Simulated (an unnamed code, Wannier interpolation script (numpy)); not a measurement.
# Strain and the Hall conductivities of Tl, part 2 of 2

How sensitive is the Hall response of Tl to the lattice?

unnamed code; PBEsol, plane waves, spinors with spin–orbit coupling; Wannier interpolation.

So far. Step 8 (SCF on spinors, the unnamed code): The run, held to time reversal, converged; its Fermi energy lies at 9.00 eV on this program's zero.

**9. Wannier functions**

Level of this step: PBEsol plane-wave DFT on spinors with spin-orbit coupling, PAW potentials; Wannier functions (unnamed code).

The Wannier step is made anew for this run.

Trial orbitals: Tl 6s and Tl 6p (8 spinor functions). The windows are counted from the Fermi energy of the run before: outer to 16.2 eV above it, frozen to 0.9 eV.

input.yaml

```yaml
crystal:
  lattice:
    - [-1.97536272, 1.97536272, 1.97536272]
    - [1.97536272, -1.97536272, 1.97536272]
    - [1.97536272, 1.97536272, -1.97536272]
  atoms:
    - { symbol: Tl, position: [0.0, 0.0, 0.0] }
kpoints:
  mp_grid: { grid: [8, 8, 8] }
scf:
  occupations: { method: fermi_dirac, width: 0.05 }
  n_extra_bands: 7
  max_iter: 120
hamiltonian:
  xc: pbesol
magnetization:
  noncollinear: true
  spin_orbit: true
checkpoint:
  read: ck
output:
  wannier:
    kmesh: [5, 5, 5]
    projections: [{ species: Tl, l: s, shell: 6 }, { species: Tl, l: p, shell: 6 }]
    seedname: w
    disentanglement: { window: [-0.5, 25.19], frozen_window: [-0.5, 9.91] }
```

Run with:

```
$ dft run input.yaml --threads 2 --pin off --max-ram 5120MiB --backend cpu --events-out ev --progress --plain --runs-dir out
```

Numbers of over 12 decimals in the logs are rounded to 6 here.

Output:

```text
[...]
Crystal: 1 atoms, lattice volume = 30.832 Å³
Basis set: ecut = 420 eV, 603 PW (Γ)
Bands: 20, of which v1, the nominal top of the filled ones, is band 13 counted from 1 (12 counted from 0)
Symmetry: 48 space group operations + 48 with time reversal
[...]
k-points: 29 of 512
Projection manifold: j_resolved (fully-relativistic pseudo-atomic orbitals)
[...]
k-point 0: bands = [... 9 lower, -1.1767, -0.3501, -0.3501, 16.8622, 16.8622, 20.1867, 20.1867, 20.1867, ... 3 higher]
  k-point 1: bands = [... 9 lower, -1.1516, -0.0164, -0.0164, 15.5415, 15.5415, 17.9798, 17.9798, 19.2051, ... 3 higher]
  k-point 2: bands = [... 9 lower, -1.0774, 1.0096, 1.0096, 12.1616, 12.1616, 16.0166, 16.0166, 17.6632, ... 3 higher]
  k-point 28: bands = [... 9 lower, -0.8254, 7.2484, 7.2484, 9.4120, 9.4120, 11.0861, 11.0861, 11.0861, ... 3 higher]
[key lines of the parts left out:]
SCF converged after 2 iterations
Magnetization: |M| = 0.0000 μB,  M = (+0.0000, +0.0000, +0.0000) μB
Free energy (F): -11330.624972 eV
Fermi energy:    9.003369 eV
```

The job ended after 5.4 s (2 threads of Arm Neoverse V2, shared host; peak memory 0.38 GiB; 9.7 s of CPU time).

The run warns that some states missed the solver's threshold; the test on the path below shows whether that reached the model.

The run wrote the overlaps, projections and energies for the next step.

**10. Sums over the zone**

The script again builds its own model from the overlaps and sums it.

berry.in

```
seed = w
model = projections
fermi_energy = 9.00336
temperature = 300
threads = 2
electrons = 3
meshes = 35 35 35  75 75 75  110 110 110
reduce_mesh = true
outer_window = -0.5 24.98
frozen_window = -0.5 11.56
subspace_iterations = 15
spread_steps = 150
start = atomic
broadening = 0.1
bands_file = bands.tsv
path = 0 0 0  0.5 -0.5 0.5  0 0 0.5  0 0 0  0.25 0.25 0.25  0.5 -0.5 0.5
check_window = 1.5
```

Run with:

```
$ python berry.py berry.in
```

Output:

```text
Wannier interpolation of Berry-phase quantities

 bands 36, functions 8, k-points 125 (5 5 5), neighbours 12
 states in the outer window: 8 to 24; frozen: 2 to 6
 subspace: Omega_I = 13.6536 A^2 after 15 iterations; least singular value of the projections 3.59e-01; spread descent 12 steps; share on the trial orbitals 0.9928
 total spread 20.0714 A^2
   n      centre (A)                     spread (A^2)
   1    0.0000    0.0000    0.0000     1.9033
   2    0.0000    0.0000    0.0000     1.9033
   3    0.0000    0.0000    0.0000     2.7107
   4    0.0000    0.0000    0.0000     2.7107
   5    0.0000    0.0000    0.0000     2.7109
   6    0.0000    0.0000    0.0000     2.7109
[...]
sums are averaged over 96 operations of the point group (48 with time reversal)
 Fermi level of the model for 3 electrons at 300 K: 8.9986 eV (-5 meV from the typed one)

 bands on the path within 1.5 eV of the Fermi level: miss against the run's own, r.m.s. 223.4 meV, largest 551 meV (218 levels)
 model ready after 1 s

 anomalous Hall conductivity at the Fermi level (S/cm)
   mesh            T = 0: yz          zx          xy    |  T: yz          zx          xy       seconds   points summed
   35   35   35          0.0         0.0         0.0  |         0.0         0.0         0.0       2.1     42875
   75   75   75          0.0         0.0         0.0  |         0.0         0.0         0.0       0.8     15000
  110  110  110          0.0         0.0         0.0  |         0.0         0.0         0.0       2.0     41000
 mesh 35 35 35: spin Hall z:xy x:yz y:zx    -357.2    -357.2    -357.2; orbital    1429.1    1429.1    1429.1; Nernst   0.000   0.000   0.000
 mesh 75 75 75: spin Hall z:xy x:yz y:zx    -356.6    -356.6    -356.6; orbital    1428.8    1428.8    1428.8; Nernst   0.000   0.000   0.000
 mesh 110 110 110: spin Hall z:xy x:yz y:zx    -357.1    -357.1    -357.1; orbital    1429.0    1429.0    1429.0; Nernst   0.000   0.000   0.000
 largest part removed by the averaging on the shifted mesh 35 35 35 (noise of model and mesh): ahc 0, shc 1, ohc 2

 at the Fermi level, T = 300 K: states below 3.000, density of states 0.511 /eV a cell
[...]
plasma energies xx yy zz (eV):    7.937    7.937    7.937
[...]
spin Hall conductivity ((hbar/e) S/cm); rows current, columns field
   x         0.0        0.0        0.0
             0.0        0.0     -357.1
             0.0      357.1        0.0
   y         0.0        0.0      357.1
             0.0        0.0        0.0
          -357.1        0.0        0.0
   z         0.0     -357.1        0.0
           357.1        0.0        0.0
             0.0        0.0        0.0
 orbital (atom-centred) Hall conductivity ((hbar/e) S/cm); rows current, columns field
   x         0.0        0.0        0.0
             0.0        0.0     1429.0
             0.0    -1429.0        0.0
   y         0.0        0.0    -1429.0
             0.0        0.0        0.0
          1429.0        0.0        0.0
   z         0.0     1429.0        0.0
         -1429.0        0.0        0.0
             0.0        0.0        0.0
[...]
done after 6 s
```

Wall time 6.8 s (2 threads); peak memory 0.2 GiB; 12 s of CPU time.

The model misses the run's bands near the Fermi energy by more than 50 meV r.m.s. or 400 meV, so its sums are not taken as properties.

This step gave:

```
least singular value of the projections            : 0.3588
miss along the path near the Fermi energy, r.m.s.  : 0.2234 eV
miss along the path near the Fermi energy, largest : 0.5511 eV
```

**11. Summary of results**

| Quantity | Value |
| --- | --- |
| comparison | none obtained |

**Reading.** Fewer than two runs gave values that stand (unstrained: the model missed its limits, volume strain +0.060: the model missed its limits and volume strain +0.030: the model missed its limits), so the series gives no comparison.

[Logs and program files are shortened in this print: banners, set-up blocks, solver, clock and traceback lines can be left out without a mark of their own.]

[Logs are printed without paths, hosts, clocks, repeated set-up lines and the standing remarks that a program may print on its own settings, such as how far it seeks lower states.]

[Hosts, paths, dates, database ids (printed as entryN), source tags and the programs' standing remarks are cut or masked in the printed files.]

[Where a cell is said to come from a database of computed structures, the database is the Materials Project.]

[Lattice constants of own cells that a recipe calls measured were typed without a cited source.]
